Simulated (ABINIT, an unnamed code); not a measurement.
Planning a run of ABINIT 10.8.3.22 (patched build) on Ca2Pb (Fm-3m). The input:

```
acell 3*1.0 Angstrom
rprim 
  0.000000000000 3.801573480000 3.801573480000
  3.801573480000 0.000000000000 3.801573480000
  3.801573480000 3.801573480000 0.000000000000
ntypat 2
znucl 20 82
natom 3
typat 1 1 2
xred 
  0.750000000000 0.750000000000 0.750000000000
  0.250000000000 0.250000000000 0.250000000000
  0.000000000000 0.000000000000 0.000000000000
pp_dirpath "pseudos"
pseudos "Ca.upf, Pb.upf"
ecut 30
ngkpt 4 4 4
nshiftk 1
shiftk 0.11 0.21 0.31
kptopt 3
chksymbreak 0
iscf -2
irdden 1
istwfk *1
nband 32
nbdbuf 4
tolwfr 1e-09
nstep 60
prtvol 0
indata_prefix "in"
outdata_prefix "out"
tmpdata_prefix "tmp"
```

```sh
abinit run.abi > log
```

Q: Estimate wall time and host memory on 1 MPI rank of Arm Neoverse V1, shared host.

It took 5.9 min; on shared hardware allow 2.9 min to 12 min. Peak host memory was 0.25 GiB.

[Paths, hosts, dates, memory and timing lines, banners, echoed tables and standing remarks are left out of the program output.]

[Logs are printed without paths, hosts, clocks, repeated set-up lines and the standing remarks that a program may print on its own settings, such as how far it seeks lower states.]

[Runs of the session that timed out or met a known fault of the program may be left out.]

[Hosts, paths, dates, database ids (printed as entryN), source tags and the programs' standing remarks are cut or masked in the printed files.]

[G0W0 gaps are taken among the corrected bands and points alone; a level outside them can change the order at an edge.]

[Where the unnamed code stands beside ABINIT at settings called matched, ABINIT's density can come from a denser mesh and the files from another edition; pairs whose starting gaps differed by over 0.03 eV were left out, so agreement reads better than it is.]
